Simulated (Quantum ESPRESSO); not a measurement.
Computed results, one entry a study.

### BaF2 (Frankdicksonite): third-order response

It takes space group Fm-3m (No. 225, cubic). The conventional cell has a = 6.060 Å, b = 6.060 Å, c = 6.060 Å, α = 90.00°, β = 90.00°, γ = 90.00°. Nearest to Ba lie 8 F at 2.62 Å. Nearest to F lie 4 Ba at 2.62 Å. Farther neighbours and most contacts between anions are not listed.

```
method                                                                 : DFT LDA, scalar-relativistic, plane waves, PseudoDojo norm-conserving pseudopotentials
program                                                                : Quantum ESPRESSO 8.0 development, patched
settings of one run                                                    : cutoff 84 Ry, 8×8×8 k-mesh, fixed occupations, response threshold 1.00e-18, field response on, Raman on, q point (0, 0, 0)
notes                                                                  : These are harmonic frequencies at zero temperature: anharmonic shifts and linewidths and thermal expansion are left out. Spin-orbit coupling is left out, which can matter for the heavy elements here.
space group after relaxation                                           : Fm-3m
volume per atom                                                        : 18.5 Å³
gap on the k-mesh                                                      : 6.71 eV
highest optical zone-centre mode (no LO-TO term)                       : 258.8 cm⁻¹
lowest optical zone-centre mode                                        : 202.2 cm⁻¹
highest mode moved by the LO-TO term                                   : 352.2 cm⁻¹
mean high-frequency dielectric constant                                : 2.45
largest Born charge in size (third of the trace)                       : 2.62 e
mean static dielectric constant                                        : 7.43
imaginary optical modes at the zone centre (no q mesh in this session) : none
```

The largest Raman activity of BaF2 (Frankdicksonite) lies at 259 cm⁻¹ and the strongest infrared line at 202 cm⁻¹ (transverse modes). At the LDA level the optical modes of BaF2 (Frankdicksonite) at the zone centre (no LO-TO term) run from 202 to 259 cm⁻¹.

Measured cost of this study's runs, whether or not they are used above (LDA, BaF2, 3 atoms), on shared hosts:

| program | run | k-mesh | cutoff | hardware | runs | wall time |
| --- | --- | --- | --- | --- | --- | --- |
| Quantum ESPRESSO's pw.x | SCF | 6×6×6 | 84 Ry | 4 MPI ranks of AMD EPYC (Zen 3) | 1 | 11 s |
| Quantum ESPRESSO's pw.x | cell relaxation | 6×6×6 | 101 Ry | 4 MPI ranks of AMD EPYC (Zen 3) | 1 | 1.7 min |
| Quantum ESPRESSO's pw.x | SCF | 8×8×8 | 84 Ry | 4 MPI ranks of AMD EPYC (Zen 3) | 1 | 28 s |
| Quantum ESPRESSO's ph.x | phonons by linear response | 8×8×8 | 84 Ry | 4 MPI ranks of AMD EPYC (Zen 3) | 1 | 26 min |
| Quantum ESPRESSO's dynmat.x | zone-centre modes, IR and Raman | 8×8×8 | 84 Ry | 1 thread of AMD EPYC (Zen 3) | 3 | 0.77 to 0.84 s each |
| Quantum ESPRESSO's dynmat.x | zone-centre modes, IR and Raman (altered settings) | 8×8×8 | 84 Ry | 1 thread of AMD EPYC (Zen 3) | 1 | 0.82 s |

Each time is that of one step. Some steps read the files of earlier runs, which need not all be listed here.

[Host names and launcher messages were left out of these logs when they were recorded.]

[Logs are printed without paths, hosts, clocks, repeated set-up lines and the standing remarks that a program may print on its own settings, such as how far it seeks lower states.]

[Hosts, paths, dates, database ids (printed as entryN), source tags and the programs' standing remarks are cut or masked in the printed files.]
